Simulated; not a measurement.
# Magnetic state of Gd2O3 from several starts, part 2 of 2

Aim: find out whether Gd2O3 carries moments, and which collinear order costs least.

Plane-wave spin-polarised DFT; first run at PBEsol with U = 6 eV on Gd f; each input names its own settings.

So far, largest site moment (μB): 6.85 in steps 2, 3 and 4.

## 5. Run 4 (antiferro ++−−−+)

Level of this step: PBEsol with U = 6 eV on Gd f; plane-wave spin-polarised DFT, collinear, default PAW files, self-consistent single point.

Input file input.yaml:

```yaml
crystal:
  lattice:
    - [7.0684580456, -1.78135241, 0.0]
    - [7.0684580456, 1.78135241, 0.0]
    - [-1.5306507907, 0.0, 8.6268803455]
  atoms:
    - { symbol: Gd, position: [0.96703085, 0.96703085, 0.1867099], spin: 7.0 }
    - { symbol: Gd, position: [0.30935179, 0.30935179, 0.86206657], spin: 7.0 }
    - { symbol: Gd, position: [0.69064821, 0.69064821, 0.13793343], spin: -7.0 }
    - { symbol: Gd, position: [0.3650096, 0.3650096, 0.51209393], spin: -7.0 }
    - { symbol: Gd, position: [0.03296915, 0.03296915, 0.8132901], spin: -7.0 }
    - { symbol: Gd, position: [0.6349904, 0.6349904, 0.48790607], spin: 7.0 }
    - { symbol: O, position: [0.87179636, 0.87179636, 0.71657722] }
    - { symbol: O, position: [0.82490658, 0.82490658, 0.02901724] }
    - { symbol: O, position: [0.47187954, 0.47187954, 0.34362733] }
    - { symbol: O, position: [0.20525792, 0.20525792, 0.62402487] }
    - { symbol: O, position: [0.52812046, 0.52812046, 0.65637267] }
    - { symbol: O, position: [0.12820365, 0.12820365, 0.28342278] }
    - { symbol: O, position: [0.5, 0.5, 0.0] }
    - { symbol: O, position: [0.17509343, 0.17509343, 0.97098276] }
    - { symbol: O, position: [0.79474208, 0.79474208, 0.37597513] }
magnetization:
  spin_polarized: true
kpoints:
  mp_grid: { grid: [8, 8, 4] }
hamiltonian:
  xc: pbesol
  hubbard:
    sites: [{ species: Gd, l: f, u_eff: 6.0 }]
    projectors: ortho-atomic
scf:
  occupations: { method: fermi_dirac, width: 0.02 }
  lower_state_search: "off"
checkpoint:
  write: ground.run
  compress: false
  write_wavefunctions: false
  write_every: 100000
```

On the command line:

```console
dft run input.yaml --threads 32 --pin off --max-ram 92160MiB --backend cuda --events-out ev --progress --plain --runs-dir out --max-vram 78GiB
```

Numbers of over 12 decimals in the logs are rounded to 6 here.

Log:

```text
[...]
GPU FFT provider: cuFFT
GPU libraries: cuBLAS 13.8.1, cuFFT 12.4.0, cuSOLVER 12.3.2
[...]
Crystal: 15 atoms, lattice volume = 217.249 Å³
Basis set: ecut = 420 eV, 4217 PW (Γ), FFT grids on a1−a2, a2, a3
Bands: 123, of which v1, the nominal top of the filled ones, is band 81 counted from 1 (80 counted from 0)
Symmetry: 2 space group operations
[...]
Free energy (F): -60443.249622 eV
[...]
Internal energy: -60443.249622 eV  (E = F + TS)
E sigma→0 (E₀):  -60443.249622 eV
Fermi energy:    13.106101 eV
[...]
Occupation matrices written to <dir>
[key lines of the parts left out:]
SCF converged after 21 iterations
Magnetization: 0.0000 μB (81.0000 up, 81.0000 down)
```

Elapsed: 10 s, on 1 × NVIDIA GB200 with 32 threads of Arm Neoverse V2, shared host; peak memory 1.7 GiB; 2.1 min of CPU time.

The run ends antiferromagnetic, with moments up to 6.84 μB, 0.518 meV an atom below the first run in free energy.

## 6. Start 5: antiferro +−++−−

input.yaml, the sections that differ from step 5:

```yaml
crystal:
  lattice:
    - [7.0684580456, -1.78135241, 0.0]
    - [7.0684580456, 1.78135241, 0.0]
    - [-1.5306507907, 0.0, 8.6268803455]
  atoms:
    - { symbol: Gd, position: [0.96703085, 0.96703085, 0.1867099], spin: 7.0 }
    - { symbol: Gd, position: [0.30935179, 0.30935179, 0.86206657], spin: -7.0 }
    - { symbol: Gd, position: [0.69064821, 0.69064821, 0.13793343], spin: 7.0 }
    - { symbol: Gd, position: [0.3650096, 0.3650096, 0.51209393], spin: 7.0 }
    - { symbol: Gd, position: [0.03296915, 0.03296915, 0.8132901], spin: -7.0 }
    - { symbol: Gd, position: [0.6349904, 0.6349904, 0.48790607], spin: -7.0 }
    - { symbol: O, position: [0.87179636, 0.87179636, 0.71657722] }
    - { symbol: O, position: [0.82490658, 0.82490658, 0.02901724] }
    - { symbol: O, position: [0.47187954, 0.47187954, 0.34362733] }
    - { symbol: O, position: [0.20525792, 0.20525792, 0.62402487] }
    - { symbol: O, position: [0.52812046, 0.52812046, 0.65637267] }
    - { symbol: O, position: [0.12820365, 0.12820365, 0.28342278] }
    - { symbol: O, position: [0.5, 0.5, 0.0] }
    - { symbol: O, position: [0.17509343, 0.17509343, 0.97098276] }
    - { symbol: O, position: [0.79474208, 0.79474208, 0.37597513] }
# magnetization, kpoints, hamiltonian, scf, checkpoint: as in step 5
```

Log:

```text
[...]
GPU FFT provider: cuFFT
GPU libraries: cuBLAS 13.8.1, cuFFT 12.4.0, cuSOLVER 12.3.2
[...]
Crystal: 15 atoms, lattice volume = 217.249 Å³
Basis set: ecut = 420 eV, 4217 PW (Γ), FFT grids on a1−a2, a2, a3
Bands: 123, of which v1, the nominal top of the filled ones, is band 81 counted from 1 (80 counted from 0)
Symmetry: 2 space group operations
[...]
Free energy (F): -60443.250524 eV
[...]
Internal energy: -60443.250524 eV  (E = F + TS)
E sigma→0 (E₀):  -60443.250524 eV
Fermi energy:    13.113716 eV
[...]
Occupation matrices written to <dir>
[key lines of the parts left out:]
SCF converged after 21 iterations
Magnetization: 0.0000 μB (81.0000 up, 81.0000 down)
```

Elapsed: 11 s, on 1 × NVIDIA GB200 with 32 threads; peak memory 1.7 GiB; 2.1 min of CPU time.

The run ends antiferromagnetic, with moments up to 6.84 μB, 0.578 meV an atom below the first run in free energy.

## 7. Energies of the orders

Lowest of the starts tried; no proof of the ground state. Ranking, by row:

```tsv
typed order	final state	order kept	energy over the lowest (meV an atom)	energy (meV a magnetic atom)	largest moment (μB)	net moment (μB a cell)	atoms
antiferro +-++--	antiferromagnetic	yes	0	0	6.845	0	15
antiferro +-+--+	antiferromagnetic	yes	0.044	0.11	6.846	0	15
antiferro ++---+	antiferromagnetic	yes	0.06	0.15	6.845	0	15
antiferro +++---	antiferromagnetic	yes	0.22	0.55	6.845	0	15
ferro ++++++	ferromagnetic	yes	0.578	1.445	6.845	42	15
```

## 8. Against a Heisenberg model

Couplings from a run on the lowest state (constrained moments), the nearest shells, then any above a tenth of the largest J:

```tsv
pair	distance (Å)	mean J (meV)	range within the shell (meV)
Gd–Gd	3.30	0.183	0
Gd–Gd	3.56	0.00990	0.097
Gd–Gd	3.64	-0.236	0
Gd–Gd	3.68	-0.160	0.062
Gd–Gd	3.72	-0.0907	0
Gd–Gd	3.74	-0.146	0
Gd–Gd	3.85	-0.0543	0.0059
Gd–Gd	3.86	-0.111	0
Gd–Gd	4.14	-0.0250	0
Gd–Gd	4.85	-0.0951	0
Gd–Gd	5.03	-0.129	0
Gd–Gd	5.51	-0.0649	0
```

With E = −Σ J e·e over ordered pairs, summed pair by pair out to 6.67 Å, the orders cost (meV a magnetic atom):

```tsv
typed order	self-consistent	from the couplings
antiferro +-++--	0.0	0.0
antiferro +-+--+	0.1	0.3
antiferro ++---+	0.2	0.4
antiferro +++---	0.5	0.8
ferro ++++++	1.4	1.6
```

## 9. Results

* lowest state found: antiferromagnetic (typed antiferro +−++−−)
* largest site moment in that state: 6.84 μB
* net moment a cell in that state: 0 μB
* next state: antiferromagnetic, 0.110 meV a magnetic atom higher

In words: Of the runs that finished, the antiferromagnetic state from the start «antiferro +−++−−» lies lowest, with moments up to 6.84 μB, 0.11 meV a magnetic atom below the next, another antiferromagnetic state. The two lowest states lie so close that the mesh, the functional or spin–orbit coupling could swap them. The moments on Gd change by no more than 1 % between the orders, so they keep their size. A coupling run on the lowest state with moments reads a negative rotation (-1.2 meV a cell at q = (-0.50, -0.50, 0.00) of its cell, a point of a coarse mesh), so another order, collinear or not, may lie lower; for orders in the ranking the self-consistent energies outweigh this reading. The couplings rank the orders as the self-consistent runs do; the largest miss is 0.266 meV, on an order at 0.150 meV.

What this leaves open: Only 5 distinct end states were reached, which is no proof of the ground state: further patterns and wavevectors are not in the ranking. The cell is a computed entry of a database, at its computed volume; whether it is the phase that this substance takes at low temperature was not checked, so the results belong to this structure alone. The program's own search for lower states was off in the run that this rests on. The 4f shell is half filled, so it carries no orbital moment to first order.

[Logs and program files are shortened in this print: banners, set-up blocks, solver, clock and traceback lines can be left out without a mark of their own.]

[Logs are printed without paths, hosts, clocks, repeated set-up lines and the standing remarks that a program may print on its own settings, such as how far it seeks lower states.]

[Hosts, paths, dates, database ids (printed as entryN), source tags and the programs' standing remarks are cut or masked in the printed files.]

[Where a cell is said to come from a database of computed structures, the database is the Materials Project.]
